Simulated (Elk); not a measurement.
## InP (F-43m): optical spectra by all-electron TDDFT kernels and BSE

Aim: the absorption spectrum of InP (F-43m) from independent particles, RPA, two TDDFT kernels and the Bethe-Salpeter equation.

Method: PBE with a scissors shift, linear response and BSE, all-electron APW+lo, in Elk 11.2.3 (patched build).

Report form: the programs' logs are mostly left out.

The database entry behind the starting cell differs from later determinations by our own check (0.1 to 0.3 % short, probably kX units), so it need not match the best structure at ambient conditions.

**1. Starting point**

The structure is cubic, space group F-43m (No. 216). The conventional cell has a = 5.861 Å, b = 5.861 Å, c = 5.861 Å, α = 90.00°, β = 90.00°, γ = 90.00°. In has 4 P at 2.54 Å nearest. Nearest to P lie 4 In at 2.54 Å. Farther neighbours are not listed.

The cell and positions come from the Crystallography Open Database and are kept as given unless a step says otherwise.

**2. Ground state**

The input, elk.in:

```
tasks
  0

xctype
  20

rgkmax
  8.5

gmaxvr
  18.0

lmaxapw
  10

lmaxo
  8

nxlo
  2

lorbcnd
  .true.

autolinengy
  .true.

tshift
  .false.

ngridk
  6 6 6

swidth
  0.0005

maxscl
  80

sppath
  './'

avec
  -0.0000000000 5.5378424082 5.5378424082
  5.5378424082 -0.0000000000 5.5378424082
  5.5378424082 5.5378424082 -0.0000000000

atoms
  2
  'In.in'
  1
  0.0000000000 0.0000000000 0.0000000000
  'P.in'
  1
  0.2500000000 0.2500000000 0.2500000000
```

On the command line:

```sh
$ OMP_NUM_THREADS=8 elk > log
```

Elapsed: 12 s, on 8 threads of Arm Neoverse V2, shared host; peak memory 0.22 GiB.

Gap 0.71 eV, least direct gap 0.71 eV on this mesh.

**3. TB09 potential**

The TB09 potential is fitted to give wider gaps than a GGA at the cost of a density functional; the difference of the two least direct gaps sets the scissors shift.

Changes to elk.in since step 2:

```diff
@@ -4,3 +4,3 @@
 xctype
-  20
+  100 208 12
 
@@ -18,9 +18,3 @@
 
-nxlo
-  2
-
 lorbcnd
-  .true.
-
-autolinengy
   .true.
@@ -37,3 +31,12 @@
 maxscl
-  80
+  35
+
+mixtype
+  3
+
+epspot
+  1.e-5
+
+epsengy
+  1.0
```

On the command line:

```sh
$ OMP_NUM_THREADS=8 elk > log
```

The job ended after 42 s (8 threads; peak memory 0.28 GiB).

Gap 1.71 eV, least direct gap 1.71 eV on this mesh. The potential's own target was not met, but the gap had settled. The shift taken is 0.998 eV.

**4. Shifted mesh for spectra**

Spectra converge faster on a mesh shifted off the symmetry points, so the states are solved again there.

Changes to elk.in since step 3:

```diff
@@ -4,3 +4,3 @@
 xctype
-  100 208 12
+  20
 
@@ -18,3 +18,9 @@
 
+nxlo
+  2
+
 lorbcnd
+  .true.
+
+autolinengy
   .true.
@@ -25,3 +31,3 @@
 ngridk
-  6 6 6
+  4 4 4
 
@@ -31,12 +37,9 @@
 maxscl
-  35
+  80
 
-mixtype
-  3
+vkloff
+  0.05 0.15 0.25
 
-epspot
-  1.e-5
-
-epsengy
-  1.0
+nempty
+  10
```

On the command line:

```sh
$ OMP_NUM_THREADS=8 elk > log
```

Run time: 25 s. Hardware: 8 threads; peak memory 0.24 GiB; 2.8 min of CPU time.

Gap 1.18 eV, least direct gap 1.18 eV on this mesh.

**5. Independent particles**

The simplest spectrum: a sum over transitions, no local fields.

Changes to elk.in since step 4:

```diff
@@ -1,3 +1,4 @@
 tasks
-  0
+  120
+  121
 
@@ -33,8 +34,2 @@
 
-swidth
-  0.0005
-
-maxscl
-  80
-
 vkloff
@@ -44,2 +39,20 @@
   10
+
+swidth
+  0.00551
+
+scissor
+  0.03667
+
+gmaxrf
+  2.5
+
+wplot
+  214 100 0
+  0.0 0.3935
+
+optcomp
+  1 1
+  2 2
+  3 3
```

On the command line:

```sh
$ OMP_NUM_THREADS=8 elk > log
```

Run time: 1.3 s. Hardware: 8 threads; peak memory 0.16 GiB.

ε(0) = 11.75, tallest peak 35.4 at 5.30 eV.

**6. RPA with local fields**

Local fields come in through the Hartree kernel.

Changes to elk.in since step 5:

```diff
@@ -1,4 +1,3 @@
 tasks
-  120
-  121
+  320
 
@@ -47,3 +46,3 @@
 gmaxrf
-  2.5
+  1.5
 
@@ -57,2 +56,5 @@
   3 3
+
+fxctype
+  1
```

On the command line:

```sh
$ OMP_NUM_THREADS=8 elk > log
```

Run time: 2.5 s. Hardware: 8 threads; peak memory 0.17 GiB; 17 s of CPU time.

ε(0) = 11.14, tallest peak 30.1 at 5.35 eV.

**7. Bootstrap kernel**

The bootstrap kernel is long-ranged and tied to the screening, and can bind an exciton.

Changes to elk.in since step 6:

```diff
@@ -58,3 +58,3 @@
 fxctype
-  1
+  210
```

On the command line:

```sh
$ OMP_NUM_THREADS=8 elk > log
```

Wall time 2.5 s (8 threads); peak memory 0.17 GiB.

ε(0) = 11.97, tallest peak 29.9 at 5.30 eV.

**8. Adiabatic LDA kernel**

A local kernel lacks the 1/q² term that binds excitons in a solid.

Changes to elk.in since step 7:

```diff
@@ -58,3 +58,3 @@
 fxctype
-  210
+  3
```

On the command line:

```sh
$ OMP_NUM_THREADS=8 elk > log
```

Elapsed: 4.2 s, on 8 threads; peak memory 0.17 GiB.

ε(0) = 11.29, tallest peak 31.3 at 5.30 eV.

**9. Inverse dielectric matrix**

The static inverse dielectric matrix screens the electron-hole attraction in the next steps.

Changes to elk.in since step 8:

```diff
@@ -1,3 +1,3 @@
 tasks
-  320
+  180
 
@@ -46,3 +46,3 @@
 gmaxrf
-  1.5
+  2.5
 
@@ -56,5 +56,2 @@
   3 3
-
-fxctype
-  3
```

On the command line:

```sh
$ OMP_NUM_THREADS=8 elk > log
```

The job ended after 43 s (8 threads; peak memory 0.18 GiB; 5.2 min of CPU time).

**10. BSE**

Light makes an electron and a hole together. The Bethe-Salpeter equation adds their screened attraction and their exchange, in a window of bands around the gap.

Changes to elk.in since step 9:

```diff
@@ -1,3 +1,5 @@
 tasks
-  180
+  185
+  186
+  187
 
@@ -57,2 +59,8 @@
 
+nvbse
+  3
+
+ncbse
+  3
+
 sppath
```

On the command line:

```sh
$ OMP_NUM_THREADS=8 elk > log
```

The job ended after 21 s (8 threads; peak memory 0.21 GiB; 2.9 min of CPU time).

ε(0) = 12.86, tallest peak 33.9 at 3.20 eV; lowest state 1.961 eV.

The ε₂, BSE has structure finer than the step of the table below, so its rows give means over 0.25 eV, whole bins alone (the curve runs from 0 to 10.7 eV). Peaks (eV: height): 2.001: 15.7, 3.202: 33.9, 4.753: 29.6.

Broadening 0.15 eV; scissors 1.00 eV from TB09; shifted mesh; transition window only; mean of xx, yy and zz. Limits: finite bands, cutoff and mesh; coarse k mesh; exciton not shown settled in the k mesh. ε₂, BSE against photon energy; means over each step:

photon energy (eV), ε₂, BSE and a bar:
```
     0.25        0.1 
     0.50        0.2 
     0.75        0.3 
     1.00        0.6 
     1.25        0.9 #
     1.50        1.9 ##
     1.75        6.0 ######
     2.00       13.3 #############
     2.25        6.1 ######
     2.50        4.5 ####
     2.75        6.8 #######
     3.00       20.5 ####################
     3.25       31.1 ##############################
     3.50       20.4 ####################
     3.75        9.0 #########
     4.00        4.9 #####
     4.25        6.1 ######
     4.50       16.8 ################
     4.75       28.6 ############################
     5.00       23.5 #######################
     5.25       12.4 ############
     5.50        6.3 ######
     5.75        4.7 ####
     6.00        4.7 ####
     6.25        5.0 #####
     6.50        6.1 ######
     6.75        5.7 #####
     7.00        3.8 ####
     7.25        3.4 ###
     7.50        3.0 ###
     7.75        2.7 ###
     8.00        2.7 ##
     8.25        2.8 ###
     8.50        2.9 ###
     8.75        2.1 ##
     9.00        1.8 ##
     9.25        1.5 #
     9.50        1.3 #
     9.75        1.0 #
    10.00        0.8 #
    10.25        0.6 #
    10.50        0.5
```

**11. BSE, triplet (no exchange term)**

Changes to elk.in since step 10:

```diff
@@ -65,2 +65,5 @@
 
+hxbse
+  .false.
+
 sppath
```

On the command line:

```sh
$ OMP_NUM_THREADS=8 elk > log
```

It took 15 s on 8 threads; peak memory 0.2 GiB; 2.1 min of CPU time.

The lowest triplet lies at 1.936 eV; without spin-orbit coupling triplets are dark, so no spectrum is read.

**12. BSE, no direct term**

Changes to elk.in since step 11:

```diff
@@ -65,3 +65,3 @@
 
-hxbse
+hdbse
   .false.
```

On the command line:

```sh
$ OMP_NUM_THREADS=8 elk > log
```

Wall time 6.3 s (8 threads); peak memory 0.21 GiB; 56 s of CPU time.

ε(0) = 10.72, tallest peak 30.5 at 5.40 eV; lowest state 2.199 eV.

**13. BSE, fewer transitions**

Changes to elk.in since step 12:

```diff
@@ -60,9 +60,6 @@
 nvbse
-  3
+  2
 
 ncbse
-  3
-
-hdbse
-  .false.
+  2
```

On the command line:

```sh
$ OMP_NUM_THREADS=8 elk > log
```

Elapsed: 14 s, on 8 threads; peak memory 0.19 GiB.

ε(0) = 11.99, tallest peak 33.3 at 3.20 eV; lowest state 1.962 eV.

**14. BSE, beyond Tamm-Dancoff**

Changes to elk.in since step 13:

```diff
@@ -60,6 +60,9 @@
 nvbse
-  2
+  3
 
 ncbse
-  2
+  3
+
+bsefull
+  .true.
```

On the command line:

```sh
$ OMP_NUM_THREADS=8 elk > log
```

Run time: 38 s. Hardware: 8 threads; peak memory 0.22 GiB; 4.3 min of CPU time.

ε(0) = 12.87, tallest peak 33.9 at 3.20 eV; lowest state 1.960 eV.

**15. BSE, a keyword of another program**

Changes to elk.in since step 14:

```diff
@@ -65,4 +65,4 @@
 
-bsefull
-  .true.
+nbandso
+  4
```

On the command line:

```sh
$ OMP_NUM_THREADS=8 elk > log
```

Run time: 0.01 s. Hardware: 8 threads; peak memory 0.05 GiB.

The run stopped with an error after 0.01 s.

The program's words: Error(readinput): invalid block name : nbandso

The fault put into this input: a keyword that this program doesn't know.

**16. The spectra together**

All on the shifted 4×4×4 mesh, broadened by 0.15 eV. Times are wall times on 8 threads of Arm Neoverse V2, shared host, good to a factor of about two. BSE times leave out the screening step.

```csv
level,ε(0),tallest peak (eV),height,lowest state (eV),binding (eV),time
independent particles,11.75,5.30,35.4,-,-,1.3 s
RPA with local fields,11.14,5.35,30.1,-,-,2.5 s
bootstrap kernel,11.97,5.30,29.9,-,-,2.5 s
adiabatic LDA kernel,11.29,5.30,31.3,-,-,4.2 s
BSE,12.86,3.20,33.9,1.961,0.221,21 s
"BSE, triplet (no exchange term)",-,-,-,1.936,0.246,15 s
"BSE, no direct term",10.72,5.40,30.5,2.199,-0.017,6.3 s
"BSE, fewer transitions",11.99,3.20,33.3,1.962,0.220,14 s
"BSE, beyond Tamm-Dancoff",12.87,3.20,33.9,1.960,0.221,38 s
```

**17. Results**

```
PBE gap               : 0.71 eV
TB09 gap              : 1.71 eV (loop not fully converged; the shift rests on it)
lowest exciton, BSE   : 1.96 eV (not settled in the k mesh)
kernel nearest to BSE : bootstrap kernel
```

What this shows: Judged by the weight under ε₂ up to 1 eV above the direct gap, bootstrap kernel comes nearest to BSE (57 % of it); the others hold 47 % (RPA with local fields), 46 % (adiabatic LDA kernel) and 45 % (independent particles). BSE puts the lowest exciton at 1.96 eV, 0.22 eV under the least direct gap on this mesh; one mesh cell's Coulomb term is 0.25 eV, so the binding is not shown settled. Local fields lower ε(0) from 11.75 to 11.14. BSE gives 12.86 from its narrow window of bands, against 10.72 without the direct term. No kernel puts its tallest peak under the direct gap; smaller peaks under it are not judged by this test. The variant «triplet (no exchange term)» moves the lowest state by −0.025 eV. The variant «no direct term» moves the lowest state by +0.238 eV. The variant «fewer transitions» moves the lowest state by under 1 meV. The variant «beyond Tamm-Dancoff» moves the lowest state by under 1 meV. The mesh is coarse, so peak shapes are jagged and only trends between levels carry over. The shifted mesh breaks the symmetry, so axes that should agree can differ.

[Paths, hosts, dates, memory and timing lines, banners, echoed tables and standing remarks are left out of the program output.]

[Logs are printed without paths, hosts, clocks, repeated set-up lines and the standing remarks that a program may print on its own settings, such as how far it seeks lower states.]

[Runs of the session that timed out or met a known fault of the program may be left out.]

[Hosts, paths, dates, database ids (printed as entryN), source tags and the programs' standing remarks are cut or masked in the printed files.]
